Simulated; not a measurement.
# GaN (P6_3mc): V_N, q = +2, part 2 of 2

Wanted: the geometry of V_N at charge +2 in GaN (P6_3mc), and the states that it brings. We take a cell of 72 host atoms with 1 N taken out.

Plane-wave PAW DFT, r2SCAN; relaxation and single points of a defect supercell at fixed charge in a uniform background.

So far: The structure; Relaxation, r2SCAN.

### 2. Relaxation, r2SCAN (continued)

Level of this step: plane-wave PAW DFT, r2SCAN; relaxation of all atoms of a defect supercell at fixed charge in a uniform background; PAW set soft_1.

Step by step:

| step | energy less that of the first step (eV) | largest force component (eV/Å) |
| --- | --- | --- |
| 1 | 0.0000 | 2.0774 |
| 2 | -1.7436 | 1.0499 |
| 3 | -2.2208 | 0.7791 |
| 4 | -2.3979 | 0.1288 |
| 5 | -2.4009 | 0.0191 |
| 6 | -2.4009 | 0.0191 |

The atoms that moved most (Å, from the sites as typed, ahead of the random displacement, the mean shift of all atoms taken out):

| atom | dx | dy | dz | length |
| --- | --- | --- | --- | --- |
| Ga33 | 0.000 | 0.003 | -0.260 | 0.260 |
| Ga26 | 0.000 | -0.178 | 0.071 | 0.192 |
| Ga57 | 0.150 | 0.089 | 0.071 | 0.189 |
| Ga34 | -0.135 | 0.075 | 0.063 | 0.167 |
| Ga37 | -0.024 | 0.010 | -0.034 | 0.043 |
| Ga30 | -0.005 | -0.018 | -0.032 | 0.037 |
| Ga61 | 0.011 | 0.011 | -0.032 | 0.036 |
| Ga29 | 0.025 | -0.008 | 0.016 | 0.030 |

The largest force component ends at 0.0191 eV/Å, within the tolerance of 0.02 eV/Å. The energy fell by 2.40 eV, counted from the randomly displaced start.

The atoms nearest to the centre after the run:

| atom | distance (Å) |
| --- | --- |
| Ga34 | 2.114 |
| Ga57 | 2.130 |
| Ga26 | 2.144 |
| Ga33 | 2.209 |
| N58 | 3.170 |
| N42 | 3.170 |
| N66 | 3.173 |
| N59 | 3.174 |
| N28 | 3.177 |
| N35 | 3.179 |
| N27 | 3.181 |
| N11 | 3.182 |
| N39 | 3.184 |
| N3 | 3.185 |
| N63 | 3.185 |
| N32 | 3.191 |

### 3. Levels and charges at this geometry

Defect states can disperse in a cell of this size, so the energy is taken again at a 2×2×2 shifted mesh, on the relaxed structure. This run also reports how far each state near the gap is spread, and the spin density at the nuclei.

The sampling is now a 2×2×2 shifted mesh.

The input, qp2_M1.point/input.yaml:

```yaml
crystal:
  checkpoint: "../qp2_M1.relax.run"
  host: checkpoint
total_charge: 2
basis:
  ecutwfc: 500
  xc_grid: 2
hamiltonian:
  xc: r2scan
  pseudopotentials: { kind: paw, paw: { folder: soft_1 } }
kpoints:
  mp_grid: { grid: [2, 2, 2], shift: [0.5, 0.5, 0.5] }
magnetization:
  spin_polarized: true
  initial_magnetization: 1
  spin_locking: { lock_magnetization: hard }
scf:
  occupations: { method: fermi_dirac, width: 0.01 }
  max_iter: 100
output:
  forces: true
  eigenvalues: true
  charged_corrections:
    epsilon: [5.83, 5.83, 6.02]
    static_epsilon: [10.1, 10.1, 11.19]
    defect_position: [0.555556, 0.444444, 0.437947]
  eigenstates: { localisation: true }
  populations: true
  efg: {}
checkpoint:
  read: "../qp2_M1.relax.run"
  write: "../qp2_M1.point.run"
  compress: false
  write_wavefunctions: false
  write_every: 100000
```

Run with:

```sh
$ dft run input.yaml --threads 8 --pin off --max-ram 15073MiB --backend cpu --events-out ev --progress --plain --runs-dir out
```

Numbers of over 12 decimals in the logs are rounded to 6 here.

Log:

```text
[...]
crystal.checkpoint: the structure is that of <dir>, a `relax` run, at its step 6: its result, under r2scan at a charge of 2 e; 71 atoms read, 0 with a starting moment; crystal.structure_sha256 for this input is
[...]
Crystal: 71 atoms, lattice volume = 818.845 Å³
Basis set: ecut = 500 eV, 20899 PW (Γ), exchange–correlation on 144×144×160 points (8 copies of the dense FFT grid, shifted against one another)
Bands: 392, of which v1, the nominal top of the filled ones, is band 321 counted from 1 (320 counted from 0)
Symmetry: 1 space group operations
[...]
k-points: 4 of 8 (time reversal used)
[...]
Stability of the state it starts from, as read at its close in the collinear treatment: not read, because the mixer in use, unlike msr1, does not test its closes by its own steps (another_mixer); its run was given moments
Starting moments: Σ|m| = 1 μB on 71 of 71 sites; this step starts from the density that it was given
[...]
SCF iter  10: F=-149982.679481 eV  HF=-149982.679481 eV  |F-HF|=2.35e-8  |Δ(HF+E_count)|=   6.59e-8  Δρ=1.47e-6 (↑1.44e-6 ↓1.47e-6)  dr2=4.32e-8  dr2_τ=2.52e-10  dr2_m=6.06e-10  M=1.000 μB ∫|m|=1.085 μB  ethr=1.56e-11  ⟨swp⟩=3.5  Hψ=7110  notcnv=0
SCF 1 converged in 10 iterations: F = -149982.679481 eV  dr2 = 4.32e-8
[...]
this state was not tested for a lower state beside it, because the mixer in use, unlike msr1, does not test its closes by its own steps (another_mixer; see scf.mixing.algorithm and scf.lower_state_search)
SCF converged after 10 iterations
Magnetization: 1.0000 μB (321.0000 up, 320.0000 down)
Absolute magnetization: 1.0899 μB (∫|ρ↑−ρ↓|, with the PAW one-centre terms)
[...]
Per-site moments (μB) at R_I (Å): [(-4.95782292884336e-5, 0.796786), (5.8252844507279676e-5, 0.799915), (0.024970, 0.783013), [... 68 left out ...]
Free energy (F): -149982.679481 eV
[...]
Internal energy: -149982.679481 eV  (E = F + TS)
E sigma→0 (E₀):  -149982.679481 eV
Fermi energy:    9.931214 (↑ 11.006331, ↓ 9.760656) eV
[...]
--- Forces (eV/Å), atoms counted from 1 ---
  atom   1  Ga    -0.01029266    -0.00354845    -0.01197564
  atom   2  Ga    -0.00220632    -0.00214000     0.00684651
  [... 23 atoms left out ...]
  atom  26  Ga    -0.01287952     0.04186009    -0.03231908
  [... 1 atom left out ...]
  atom  28  N     -0.00127583     0.02770090    -0.02043242
  [... 4 atoms left out ...]
  atom  33  Ga     0.01565117    -0.01308944    -0.01940974
  atom  34  Ga    -0.03378125     0.02423689    -0.01176720
  atom  35  N      0.00125287    -0.00588019     0.01355149
  [... 6 atoms left out ...]
  atom  42  N     -0.00638118    -0.01548033     0.01187583
  [... 14 atoms left out ...]
  atom  57  Ga    -0.03025933    -0.00919728    -0.03539224
  atom  58  N      0.05462513     0.00985801     0.00930119
  atom  59  N     -0.03674291    -0.03314367    -0.02107160
  [... 6 atoms left out ...]
  atom  66  N      0.01343370    -0.00016884     0.01986661
  [... 5 atoms left out ...]
  max |Σ_I F_I| component: 9.74e-3 eV/Å
--- PAW observables at the nuclei: V_zz in 10²¹ V/m², potentials from the cell's mean, atoms counted from 1 ---
  [... 50 lines on atoms farther from the defect left out ...]
  atom  26  Ga V_zz =   +20.784702   η = 0.0069   by run symmetry: allowed
            electrostatic potential = -4134.416709 V   contact ρ = 191354.060455 e/Å³   contact ρ_s (e/Å³): all electrons +0.437259, valence +0.418765
  [... 2 lines on atoms farther from the defect left out ...]
  atom  28  N  V_zz =    +1.299619   η = 0.6097   by run symmetry: allowed
[...]
atom  33  Ga V_zz =   +23.305770   η = 0.0018   by run symmetry: allowed
[...]
atom  34  Ga V_zz =   +19.877307   η = 0.0085   by run symmetry: allowed
[...]
atom  35  N  V_zz =    +1.331558   η = 0.6026   by run symmetry: allowed
[...]
atom  42  N  V_zz =    +1.370867   η = 0.6117   by run symmetry: allowed
[...]
atom  57  Ga V_zz =   +20.688400   η = 0.0055   by run symmetry: allowed
[...]
atom  58  N  V_zz =    +1.357621   η = 0.6466   by run symmetry: allowed
[...]
atom  59  N  V_zz =    +1.290490   η = 0.6415   by run symmetry: allowed
[...]
atom  66  N  V_zz =    +1.301002   η = 0.7007   by run symmetry: allowed
[...]
F Makov-Payne    = n/a  (the rows are of the electrons' constant alone; dft place-levels tells what screens the charge)
[...]
--- Band table (eV; the first three rows and the last of 8) ---
[...]
[... further k-points left out ...]
--- Löwdin populations: 71 sites ---
  site symbol       q [e]    m [muB]
     0     Ga     12.1215    -0.0020
     1     Ga     12.1222    -0.0020
  [... 23 atoms left out ...]
    25     Ga     12.2119     0.1490
  [... 1 atom left out ...]
    27      N      5.7948     0.0255
  [... 4 atoms left out ...]
    32     Ga     12.1787     0.0954
    33     Ga     12.2223     0.1648
    34      N      5.7951     0.0261
  [... 6 atoms left out ...]
    41      N      5.7910     0.0302
  [... 14 atoms left out ...]
    56     Ga     12.2130     0.1504
    57      N      5.7914     0.0283
    58      N      5.7948     0.0256
  [... 6 atoms left out ...]
    65      N      5.7918     0.0311
  [... 5 atoms left out ...]
  spilling = 0.001701 (of n_electrons = 641.000000)
```

It took 2.9 min on 8 threads of Arm Neoverse V2, shared host; peak memory 11 GiB; 23 min of CPU time.

Under r2SCAN at a 2×2×2 shifted mesh the largest force component on this structure is 0.05 eV/Å.

States next to the filling edge at the first k-point, on the run's own zero (eigenstates.tsv). The participation number counts the atoms that a state is spread over, of 71; bands count from 0.

| spin | band | energy (eV) | occupation | participation | largest share on | share |
| --- | --- | --- | --- | --- | --- | --- |
| down | 314 | 8.620 | 1.00 | 39.4 | N71 | 0.06 |
| down | 315 | 8.716 | 1.00 | 40.9 | N46 | 0.05 |
| down | 316 | 8.733 | 1.00 | 39.9 | N62 | 0.06 |
| down | 317 | 8.799 | 1.00 | 37.5 | N12 | 0.05 |
| down | 318 | 8.987 | 1.00 | 41.7 | N50 | 0.04 |
| down | 319 | 9.050 | 1.00 | 38.0 | N23 | 0.05 |
| down | 320 | 10.519 | 0.00 | 12.5 | Ga34 | 0.15 |
| down | 321 | 12.706 | 0.00 | 14.5 | Ga57 | 0.18 |
| down | 322 | 13.037 | 0.00 | 13.2 | Ga33 | 0.23 |
| down | 323 | 13.120 | 0.00 | 12.7 | Ga34 | 0.21 |
| down | 324 | 13.594 | 0.00 | 44.7 | Ga57 | 0.08 |
| up | 315 | 8.703 | 1.00 | 40.8 | N46 | 0.05 |
| up | 316 | 8.721 | 1.00 | 39.5 | N62 | 0.06 |
| up | 317 | 8.787 | 1.00 | 37.7 | N12 | 0.05 |
| up | 318 | 8.974 | 1.00 | 41.4 | N50 | 0.04 |
| up | 319 | 9.039 | 1.00 | 37.5 | N23 | 0.05 |
| up | 320 | 9.577 | 1.00 | 14.5 | Ga34 | 0.14 |
| up | 321 | 12.438 | 0.00 | 11.2 | Ga57 | 0.20 |
| up | 322 | 12.791 | 0.00 | 12.8 | Ga34 | 0.21 |
| up | 323 | 12.832 | 0.00 | 11.7 | Ga33 | 0.23 |
| up | 324 | 13.503 | 0.00 | 55.1 | Ga57 | 0.06 |
| up | 325 | 14.117 | 0.00 | 50.8 | Ga26 | 0.05 |

Under r2SCAN at the first k-point of a 2×2×2 shifted mesh, the highest filled state is spin up, spread over 15 of 71 atoms, and the lowest empty one, 0.94 eV above it, is spin down, spread over 12 of 71 atoms.

Valence electrons by atom (Löwdin), nearest atoms first, with the excess over far atoms of the same element, which can also hold differences between inequivalent host sites (the log counts sites from 0):

| atom | distance from the centre (Å) | electrons | excess |
| --- | --- | --- | --- |
| Ga34 | 2.11 | 12.222 | 0.094 |
| Ga57 | 2.13 | 12.213 | 0.084 |
| Ga26 | 2.14 | 12.212 | 0.083 |
| Ga33 | 2.21 | 12.179 | 0.050 |
| N58 | 3.17 | 5.791 | -0.014 |
| N42 | 3.17 | 5.791 | -0.014 |
| N66 | 3.17 | 5.792 | -0.013 |
| N59 | 3.17 | 5.795 | -0.010 |

The atoms' spheres hold 0.38 of the 1 μB, none over 0.03 μB.

Contact couplings A = (2/3) μ0 ge μB gN μN ρs / (2S h), for each element's most abundant magnetic isotope:

| atom | isotope | distance from the centre (Å) | contact spin density (e/Å³) | A (MHz) |
| --- | --- | --- | --- | --- |
| Ga34 | 69Ga | 2.11 | 0.675 | 107.6 |
| Ga57 | 69Ga | 2.13 | 0.454 | 72.4 |
| Ga26 | 69Ga | 2.14 | 0.437 | 69.7 |
| Ga36 | 69Ga | 3.24 | 0.280 | 44.7 |
| Ga10 | 69Ga | 4.90 | 0.194 | 30.9 |
| Ga41 | 69Ga | 4.90 | 0.193 | 30.8 |
| Ga33 | 69Ga | 2.21 | -0.145 | -23.0 |
| Ga18 | 69Ga | 4.90 | 0.138 | 21.9 |
| Ga44 | 69Ga | 4.55 | -0.0273 | -4.4 |
| Ga60 | 69Ga | 4.56 | -0.0273 | -4.4 |

From the caveats of place-levels on the r2SCAN run of this state at a 2×2×2 shifted mesh, each cut to its opening words:

- charge +2 (1 μB): it parts from the run at its places by a charge that spreads by about 1.7 Å along one vector (1.4 Å or more is wide), by its potential at epsilon [5.83, 5.83, [...]
- charge +2 (1 μB): its alignment with the host at atomic sites is doubtful: the mean over the far sites moves by -0.0794 eV from their farther parts to their nearer, more than [...]
- charge +2 (1 μB): flagged: stability check not made

### 4. What came out

```
charge                                                                 : +2
total moment                                                           : 1.00 μB, locked in the input
energy gained in the first finished relaxation of this state as set up : 2.40 eV, from the randomly displaced start
largest displacement from the ideal sites                              : 0.26 Å
atoms nearest to the centre                                            : Ga 2.11, Ga 2.13, Ga 2.14, Ga 2.21, N 3.17, N 3.17, N 3.17, N 3.17, N 3.18, N 3.18, N 3.18, N 3.18, N 3.18, N 3.18 Å
highest filled state at the first k-point                              : spin up, spread over 15 of 71 atoms
lowest empty state at the first k-point                                : 0.94 eV above it, spin down, spread over 12 of 71 atoms
largest contact hyperfine coupling                                     : 108 MHz (69Ga, Ga34)
```

**Reading.** At charge +2 the cell relaxes by 2.40 eV from its start (a figure that depends in part on that start) in its first finished relaxation; after the last one (r2SCAN) atoms stand up to 0.26 Å from the ideal sites; at the first k-point the highest filled state is spread over 15 of 71 atoms and the lowest empty one lies 0.94 eV above it. place-levels (r2SCAN) holds charge +2 at 1 μB, and puts (+3/+2) at -0.23 eV and (+2/+1) at -0.18 eV above the valence top, with a gap of 2.35 eV. The energy fell by 2.401 eV from the randomly displaced start; against the sites as typed, Ga33 ends farthest off, by 0.26 Å, once the mean shift is taken out. Against a neutral run at the same places, place-levels reads the difference in charge as wide (1.69 Å where it is widest against the cell, wide from 1.43 Å); the carrier so read can be that of either run. Limits: r2SCAN makes the gap too small and tends to spread out bound carriers.

[Logs are printed without paths, hosts, clocks, repeated set-up lines and the standing remarks that a program may print on its own settings, such as how far it seeks lower states.]

[Hosts, paths, dates, database ids (printed as entryN), source tags and the programs' standing remarks are cut or masked in the printed files.]

[A defect's name tells the site on which it was built; relaxed atoms can leave that site.]

[For some hosts the program warned that the k-mesh of the response run may be too coarse for force constants and the static dielectric constant; such warnings are not shown here.]
